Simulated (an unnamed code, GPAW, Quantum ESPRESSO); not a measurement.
# AlP: valence-band photoemission, part 5 of 6

Wanted: projected DOS of AlP, weighted into photoemission and X-ray emission spectra, at several levels of theory.

unnamed code, Quantum ESPRESSO 7.5 and GPAW 26.7.0; DFT, PBE, plane-wave PAW, default files, scalar-relativistic (the session's first sound run).

So far. Step 3 (With PBEsol): At this level the gap is 1.43 eV on the path. Step 4 (The same cell in Quantum ESPRESSO): At this level the gap is 1.57 eV on the k-mesh of the self-consistent run, which can miss the band edges.

The database entry behind the starting cell differs from later determinations by our own check (0.1 to 0.3 % short, probably kX units), so it need not match the best structure at ambient conditions.

## Step 7: Quantum ESPRESSO: bands

Level of this step: DFT, PBE, plane waves, ultrasoft GBRV pseudopotentials, scalar-relativistic (Quantum ESPRESSO).

The bands are solved at chosen points on the fixed potential.

Contents of bands.in:

```
&control
  calculation = 'bands'
  prefix = 'pes'
  outdir = './tmp'
  pseudo_dir = './pp'
  verbosity = 'high'
/
&system
  ibrav = 0
  nat = 2
  ntyp = 2
  ecutwfc = 40.0
  ecutrho = 200.0
  occupations = 'smearing'
  nbnd = 12
  smearing = 'fd'
  degauss = 0.00147
/
&electrons
  conv_thr = 2e-09
  mixing_beta = 0.5
  electron_maxstep = 120
  diago_full_acc = .true.
/
ATOMIC_SPECIES
P 30.9738 p_pbe_v1.5.uspp.F.UPF
Al 26.9815 al_pbe_v1.uspp.F.UPF
CELL_PARAMETERS angstrom
 0.000000000 2.725500000 2.725500000
 2.725500000 0.000000000 2.725500000
 2.725500000 2.725500000 0.000000000
ATOMIC_POSITIONS crystal
P 0.750000000 0.750000000 0.750000000
Al 0.000000000 0.000000000 0.000000000
K_POINTS crystal
92
 0.00000000 0.00000000 0.00000000 1
 -0.03333333 -0.03333333 0.00000000 1
 -0.06666667 -0.06666667 0.00000000 1
 -0.10000000 -0.10000000 0.00000000 1
 -0.13333333 -0.13333333 0.00000000 1
 -0.16666667 -0.16666667 0.00000000 1
 ! [... 84 more points ...]
 -0.50000000 -0.48333333 0.01666667 1
 -0.50000000 -0.50000000 0.00000000 1
```

Command:

```console
> OMP_NUM_THREADS=1 mpirun -n 4 pw.x -nk 4 -in bands.in > bands.out
```

The program printed:

```text
[banner, memory and clock lines left out]
Program PWSCF v.7.5 starts

          URL

     Atomic positions and unit cell read from directory:
     ./tmp/pes.save/

     Message from routine setup:
     using ibrav=0 with symmetry is DISCOURAGED, use correct ibrav instead

     G-vector sticks info

     bravais-lattice index     =            0
     lattice parameter (alat)  =       7.2838  a.u.
     unit-cell volume          =     273.2531 (a.u.)^3
     number of atoms/cell      =            2
     number of atomic types    =            2
     number of electrons       =         8.00
     number of Kohn-Sham states=           12
     kinetic-energy cutoff     =      40.0000  Ry
     charge density cutoff     =     200.0000  Ry
     Exchange-correlation= SLA  PW   PBE  PBE
                           (   1   4   3   4   0   0   0)

     celldm(1)=   7.283834  celldm(2)=   0.000000  celldm(3)=   0.000000
     celldm(4)=   0.000000  celldm(5)=   0.000000  celldm(6)=   0.000000

     crystal axes: (cart. coord. in units of alat)
               a(1) = (   0.000000   0.707107   0.707107 )
               a(2) = (   0.707107   0.000000   0.707107 )
               a(3) = (   0.707107   0.707107   0.000000 )

     reciprocal axes: (cart. coord. in units 2 pi/alat)
               b(1) = ( -0.707107  0.707107  0.707107 )
               b(2) = (  0.707107 -0.707107  0.707107 )
               b(3) = (  0.707107  0.707107 -0.707107 )

     PseudoPot. # 1 for P  read from file:
     ./pp/p_pbe_v1.5.uspp.F.UPF
     Pseudo is Ultrasoft + core correction, Zval =  5.0
     Generated by new atomic code, or converted to UPF format
     Using radial grid of  903 points,  6 beta functions with:
                l(1) =   0
                l(2) =   0
                l(3) =   1
                l(4) =   1
                l(5) =   2
                l(6) =   2
     Q(r) pseudized with  8 coefficients,  rinner =    1.300   1.300   1.300
                                                       1.300   1.300

     PseudoPot. # 2 for Al read from file:
     ./pp/al_pbe_v1.uspp.F.UPF
     Pseudo is Ultrasoft + core correction, Zval =  3.0
     Generated by new atomic code, or converted to UPF format
     Using radial grid of  893 points,  3 beta functions with:
                l(1) =   0
                l(2) =   1
                l(3) =   2
     Q(r) pseudized with  8 coefficients,  rinner =    0.900   0.900   0.900
                                                       0.900   0.900

     atomic species   valence    mass     pseudopotential
     P                 5.00    30.97380     P ( 1.00)
     Al                3.00    26.98150     Al( 1.00)

     24 Sym. Ops. (no inversion) found

                                    s                        frac. trans.

      isym =  1     identity

 cryst.   s( 1) = (     1          0          0      )
                  (     0          1          0      )
                  (     0          0          1      )

 cart.    s( 1) = (  1.0000000 -0.0000000  0.0000000 )
                  ( -0.0000000  1.0000000  0.0000000 )
                  ( -0.0000000  0.0000000  1.0000000 )

      isym =  2     180 deg rotation - cart. axis [0,0,1]

 cryst.   s( 2) = (     0          1         -1      )
                  (     1          0         -1      )
                  (     0          0         -1      )

 cart.    s( 2) = ( -1.0000000  0.0000000  0.0000000 )
                  (  0.0000000 -1.0000000  0.0000000 )
                  (  0.0000000 -0.0000000  1.0000000 )

      isym =  3     180 deg rotation - cart. axis [0,1,0]

 cryst.   s( 3) = (     0         -1          1      )
                  (     0         -1          0      )
                  (     1         -1          0      )

 cart.    s( 3) = ( -1.0000000 -0.0000000 -0.0000000 )
                  (  0.0000000  1.0000000 -0.0000000 )
                  (  0.0000000  0.0000000 -1.0000000 )

      isym =  4     180 deg rotation - cart. axis [1,0,0]

 cryst.   s( 4) = (    -1          0          0      )
                  (    -1          0          1      )
                  (    -1          1          0      )

 cart.    s( 4) = (  1.0000000  0.0000000 -0.0000000 )
                  ( -0.0000000 -1.0000000 -0.0000000 )
                  ( -0.0000000 -0.0000000 -1.0000000 )

      isym =  5     120 deg rotation - cart. axis [-1,-1,-1]

 cryst.   s( 5) = (     0          0          1      )
[...]
cart.    s( 5) = (  0.0000000  1.0000000 -0.0000000 )
[...]
isym =  6     120 deg rotation - cart. axis [-1,1,1]

 cryst.   s( 6) = (     1         -1          0      )
[...]
cart.    s( 6) = ( -0.0000000 -1.0000000 -0.0000000 )
[...]
isym =  7     120 deg rotation - cart. axis [1,1,-1]

 cryst.   s( 7) = (    -1          1          0      )
[...]
cart.    s( 7) = ( -0.0000000  1.0000000  0.0000000 )
[...]
isym =  8     120 deg rotation - cart. axis [1,-1,1]

 cryst.   s( 8) = (     0          0         -1      )
[...]
cart.    s( 8) = (  0.0000000 -1.0000000  0.0000000 )
[...]
isym =  9     120 deg rotation - cart. axis [1,1,1]

 cryst.   s( 9) = (     0          1          0      )
[...]
cart.    s( 9) = ( -0.0000000  0.0000000  1.0000000 )
[...]
isym = 10     120 deg rotation - cart. axis [-1,1,-1]

 cryst.   s(10) = (    -1          0          1      )
[...]
cart.    s(10) = (  0.0000000 -0.0000000  1.0000000 )
[...]
isym = 11     120 deg rotation - cart. axis [1,-1,-1]

 cryst.   s(11) = (     1          0         -1      )
[...]
cart.    s(11) = (  0.0000000  0.0000000 -1.0000000 )
[...]
isym = 12     120 deg rotation - cart. axis [-1,-1,1]

 cryst.   s(12) = (     0         -1          0      )
[...]
cart.    s(12) = ( -0.0000000 -0.0000000 -1.0000000 )
[...]
isym = 13     inv. 180 deg rotation - cart. axis [1,1,0]

 cryst.   s(13) = (     1          0         -1      )
[...]
cart.    s(13) = (  0.0000000 -1.0000000  0.0000000 )
[...]
isym = 14     inv. 180 deg rotation - cart. axis [1,-1,0]

 cryst.   s(14) = (     0          1          0      )
[...]
cart.    s(14) = ( -0.0000000  1.0000000  0.0000000 )
[...]
isym = 15     inv.  90 deg rotation - cart. axis [0,0,-1]

 cryst.   s(15) = (     0         -1          0      )
[...]

     The potential is recalculated from file :
     ./tmp/pes.save/charge-density

     Starting wfcs are    8 randomized atomic wfcs +    4 random wfcs

     Band Structure Calculation
     Davidson diagonalization with overlap

     Computing kpt #:     1  of    23 on this pool

     Computing kpt #:     2  of    23 on this pool

     Computing kpt #:     3  of    23 on this pool

     Computing kpt #:     4  of    23 on this pool

     Computing kpt #:     5  of    23 on this pool

     Computing kpt #:     6  of    23 on this pool

     Computing kpt #:     7  of    23 on this pool

     Computing kpt #:     8  of    23 on this pool

     Computing kpt #:     9  of    23 on this pool

     Computing kpt #:    10  of    23 on this pool

     Computing kpt #:    11  of    23 on this pool

     Computing kpt #:    12  of    23 on this pool

     Computing kpt #:    13  of    23 on this pool

     Computing kpt #:    14  of    23 on this pool

     Computing kpt #:    15  of    23 on this pool

     Computing kpt #:    16  of    23 on this pool

     Computing kpt #:    17  of    23 on this pool

     Computing kpt #:    18  of    23 on this pool

     Computing kpt #:    19  of    23 on this pool

     Computing kpt #:    20  of    23 on this pool

     Computing kpt #:    21  of    23 on this pool

     Computing kpt #:    22  of    23 on this pool

     Computing kpt #:    23  of    23 on this pool

     ethr =  2.50E-11,  avg # of iterations = 76.1

     End of band structure calculation

          k = 0.0000 0.0000 0.0000 (  1211 PWs)   bands (ev):

    -6.4977   5.0611   5.0611   5.0611   8.3759   9.6070   9.6070   9.6070
    13.8873  13.8873  15.2809  17.3372

          k =-0.0000-0.0000-0.0471 (  1195 PWs)   bands (ev):

    -6.4811   4.9540   5.0204   5.0204   8.4897   9.5549   9.6702   9.6702
    13.7308  13.9083  15.3651  17.3710

          k =-0.0000-0.0000-0.0943 (  1199 PWs)   bands (ev):

    -6.4312   4.6700   4.9055   4.9055   8.7876   9.4082   9.8521   9.8521
    13.3348  13.9711  15.6108  17.4724

          k = 0.0000 0.0000-0.1414 (  1195 PWs)   bands (ev):

    -6.3487   4.2788   4.7344   4.7344   9.1666   9.2013  10.1342  10.1342
    12.8433  14.0756  15.9956  17.6403

          k = 0.0000 0.0000-0.1886 (  1179 PWs)   bands (ev):

    -6.2343   3.8324   4.5279   4.5279   8.9248   9.5524  10.4950  10.4950
    12.4024  14.2219  16.4904  17.8728

          k =-0.0000-0.0000-0.2357 (  1171 PWs)   bands (ev):

    -6.0892   3.3604   4.3044   4.3044   8.6377   9.7543  10.9153  10.9153
    12.1867  14.4095  17.0673  18.1655

          k = 0.0000 0.0000-0.2828 (  1170 PWs)   bands (ev):

    -5.9155   2.8792   4.0779   4.0779   8.3435   9.6567  11.3799  11.3799
    12.3370  14.6383  17.7004  18.5093

          k = 0.0000 0.0000-0.3300 (  1174 PWs)   bands (ev):

    -5.7154   2.3981   3.8588   3.8588   8.0532   9.3388  11.8779  11.8779
    12.7809  14.9078  18.3612  18.8843

          k =-0.0000-0.0000-0.3771 (  1174 PWs)   bands (ev):

    -5.4927   1.9240   3.6544   3.6544   7.7741   8.9506  12.4017  12.4017
    13.3717  15.2172  19.0107  19.2450

          k =-0.0000-0.0000-0.4243 (  1166 PWs)   bands (ev):

    -5.2523   1.4634   3.4699   3.4699   7.5115   8.5743  12.9459  12.9459
    14.0260  15.5656  19.4897  19.4897

          k =-0.0000-0.0000-0.4714 (  1174 PWs)   bands (ev):

    -5.0015   1.0244   3.3090   3.3090   7.2702   8.2454  13.5069  13.5069
    14.7016  15.9509  19.4607  19.4607

          k = 0.0000 0.0000-0.5185 (  1174 PWs)   bands (ev):

    -4.7507   0.6180   3.1744   3.1744   7.0567   7.9776  14.0818  14.0818
    15.3700  16.3699  19.1166  19.1166

          k = 0.0000 0.0000-0.5657 (  1162 PWs)   bands (ev):

    -4.5151   0.2603   3.0681   3.0681   6.8790   7.7737  14.6668  14.6668
    16.0020  16.8153  18.5878  18.5878

          k = 0.0000 0.0000-0.6128 (  1170 PWs)   bands (ev):

    -4.3159  -0.0269   2.9912   2.9912   6.7452   7.6316  15.2537  15.2537
    16.5555  17.2693  17.9942  17.9942

          k =-0.0000-0.0000-0.6600 (  1162 PWs)   bands (ev):

    -4.1794  -0.2165   2.9448   2.9448   6.6622   7.5481  15.8100  15.8100
    16.9599  17.4204  17.4204  17.6775

          k = 0.0000 0.0000-0.7071 (  1162 PWs)   bands (ev):

    -4.1304  -0.2833   2.9292   2.9292   6.6341   7.5205  16.1294  16.1294
    17.0933  17.0933  17.1144  17.8718

          k = 0.0118 0.0118-0.7071 (  1162 PWs)   bands (ev):

[...]
k = 0.0236 0.0236-0.7071 (  1162 PWs)   bands (ev):

[...]
k = 0.0354 0.0354-0.7071 (  1162 PWs)   bands (ev):

[...]
k = 0.0471 0.0471-0.7071 (  1160 PWs)   bands (ev):

[...]
k = 0.0589 0.0589-0.7071 (  1164 PWs)   bands (ev):

[...]
k = 0.0707 0.0707-0.7071 (  1168 PWs)   bands (ev):

[...]
k = 0.0825 0.0825-0.7071 (  1164 PWs)   bands (ev):

[...]
k = 0.0943 0.0943-0.7071 (  1160 PWs)   bands (ev):

[...]
k = 0.5303-0.0000-0.5303 (  1154 PWs)   bands (ev):

[...]
k = 0.4950-0.0000-0.4950 (  1150 PWs)   bands (ev):

[...]
k = 0.3889-0.0000-0.3889 (  1167 PWs)   bands (ev):

[...]
k = 0.3182-0.0000-0.3182 (  1167 PWs)   bands (ev):

[...]
k = 0.2828-0.0000-0.2828 (  1165 PWs)   bands (ev):

[...]
k = 0.2475-0.0000-0.2475 (  1167 PWs)   bands (ev):

[...]
k = 0.1414-0.0000-0.1414 (  1175 PWs)   bands (ev):

[...]
k = 0.0707-0.0000-0.0707 (  1189 PWs)   bands (ev):

[...]
k = 0.0354-0.0000-0.0354 (  1199 PWs)   bands (ev):

[...]
k = 0.0000 0.0000 0.0000 (  1211 PWs)   bands (ev):

[...]
k = 0.3300-0.0000-0.7071 (  1164 PWs)   bands (ev):

[...]
k = 0.2828-0.0000-0.7071 (  1160 PWs)   bands (ev):

[...]
k = 0.2593-0.0000-0.7071 (  1168 PWs)   bands (ev):

[...]
k = 0.2357-0.0000-0.7071 (  1166 PWs)   bands (ev):

[...]
k = 0.2121-0.0000-0.7071 (  1172 PWs)   bands (ev):

[...]
k = 0.1886-0.0000-0.7071 (  1168 PWs)   bands (ev):

[...]
k = 0.1650 0.0000-0.7071 (  1164 PWs)   bands (ev):

    -4.1077  -0.1370   2.4365   2.5628   7.5938   8.5118  13.9253  14.2737
    16.2905  16.9519  18.2588  18.8518

          k = 0.1414 0.0000-0.7071 (  1164 PWs)   bands (ev):

    -4.1129  -0.1733   2.5442   2.6380   7.3632   8.2701  14.3380  14.6812
    16.2826  16.9553  18.2050  18.7526

          k = 0.1179 0.0000-0.7071 (  1160 PWs)   bands (ev):

    -4.1178  -0.2055   2.6467   2.7122   7.1563   8.0553  14.7467  15.0832
    16.2796  16.9611  18.1293  18.6336

          k = 0.0943 0.0000-0.7071 (  1162 PWs)   bands (ev):

    -4.1221  -0.2328   2.7396   2.7815   6.9776   7.8711  15.1423  15.4713
    16.2882  16.9714  18.0214  18.4888

          k = 0.0707 0.0000-0.7071 (  1162 PWs)   bands (ev):

    -4.1256  -0.2546   2.8183   2.8418   6.8318   7.7218  15.5106  15.8188
    16.3320  16.9897  17.8693  18.3155

          k = 0.0471 0.0000-0.7071 (  1162 PWs)   bands (ev):

    -4.1282  -0.2704   2.8785   2.8889   6.7235   7.6114  15.8264  16.0427
    16.4896  17.0211  17.6640  18.1235

          k = 0.0236 0.0000-0.7071 (  1162 PWs)   bands (ev):

    -4.1298  -0.2801   2.9163   2.9189   6.6567   7.5435  16.0484  16.1152
    16.7816  17.0660  17.4053  17.9494

          k = 0.0000 0.0000-0.7071 (  1162 PWs)   bands (ev):

    -4.1304  -0.2833   2.9292   2.9292   6.6341   7.5205  16.1294  16.1294
    17.0933  17.0933  17.1144  17.8718

     XML data file, pseudopotentials, collected wavefunctions

```

This step gave:

| Quantity | Value |
| --- | --- |
| gap on the path | 1.573 eV |
| least direct gap on the path | 3.315 eV |

The electronic bands at the labelled points (eV, zero at the valence-band maximum; v1 is the highest filled band, c1 the lowest empty one):

| point | v4 | v3 | v2 | v1 | c1 | c2 | c3 | c4 |
| --- | --- | --- | --- | --- | --- | --- | --- | --- |
| Γ | -11.56 | 0.00 | 0.00 | 0.00 | 3.31 | 4.55 | 4.55 | 4.55 |
| 0.47 of the way | -10.78 | -2.66 | -1.20 | -1.20 | 2.99 | 4.28 | 6.82 | 6.82 |
| X | -9.19 | -5.34 | -2.13 | -2.13 | 1.57 | 2.46 | 11.07 | 11.07 |
| 0.53 of the way | -9.18 | -5.25 | -2.77 | -2.02 | 1.98 | 3.30 | 9.86 | 10.18 |
| U | -9.22 | -5.06 | -3.46 | -1.76 | 2.43 | 5.11 | 8.46 | 8.73 |
| jump to K | -9.22 | -5.06 | -3.46 | -1.76 | 2.43 | 5.11 | 8.46 | 8.73 |
| 0.53 of the way | -10.70 | -3.22 | -1.77 | -0.36 | 4.33 | 5.12 | 5.38 | 6.18 |
| Γ | -11.56 | 0.00 | 0.00 | 0.00 | 3.31 | 4.55 | 4.55 | 4.55 |
| 0.53 of the way | -10.81 | -3.44 | -0.49 | -0.49 | 3.26 | 5.14 | 5.14 | 7.18 |
| L | -9.86 | -5.57 | -0.78 | -0.78 | 2.81 | 4.81 | 4.81 | 8.28 |
| 0.47 of the way | -9.58 | -5.25 | -2.48 | -1.42 | 3.93 | 4.47 | 6.64 | 7.85 |
| W | -9.14 | -4.95 | -3.20 | -2.85 | 4.33 | 5.93 | 6.14 | 6.38 |
| 0.47 of the way | -9.16 | -5.16 | -2.73 | -2.57 | 2.78 | 3.72 | 8.45 | 8.80 |
| X | -9.19 | -5.34 | -2.13 | -2.13 | 1.57 | 2.46 | 11.07 | 11.07 |

The electronic bands as a text plot (rows in eV, shown from -8.0 to 4.5 only):

```
    4.3 |++++ +                +++++ ++             ++  ++++
    3.8 | + ++ ++       +     +     ++  ++++         +++    ++
    3.2 |+    +  +     +    ++        ++    +++    ++         +
    2.7 |      +  +++++   ++                   ++++          + ++
    2.2 |       +++     ++                                    +
    1.7 |          +++++                                       ++
    1.1 |
    0.6 |
    0.1 |**                       ********
   -0.4 | ***                  ***  *** * *****
   -0.9 |  * **              **   ***    *     ******
   -1.5 |   ** **         ***    * *               ****
   -2.0 |        *********      * *       *          * **       *
   -2.5 |     *        *       * *         *          *  *  ****
   -3.0 |      *        *    **             *          ** ***
   -3.6 |       *        ****   *                        *
   -4.1 |        *             *             *
   -4.6 |         *         ***               *
   -5.1 |          *********                   **    ************
   -5.6 |                                        ****
   -6.2 |
   -6.7 |
   -7.2 |
   -7.7 |
         Γ           X  U|K            Γ         L        W     X
```

The path shows an indirect gap of 1.57 eV (valence top at Γ, conduction bottom at X). The least direct gap is 3.31 eV.

[end of part 5 of 6]

[Logs are printed without paths, hosts, clocks, repeated set-up lines and the standing remarks that a program may print on its own settings, such as how far it seeks lower states.]

[Hosts, paths, dates, database ids (printed as entryN), source tags and the programs' standing remarks are cut or masked in the printed files.]

[Maps of the electrostatic potential energy from the unnamed code leave out the sawtooth potential of an applied field or a dipole correction, so their vacuum need not be flat; work functions include it.]

[Peak lists hold at most the 14 tallest peaks of each spectrum; further lines can be left out.]
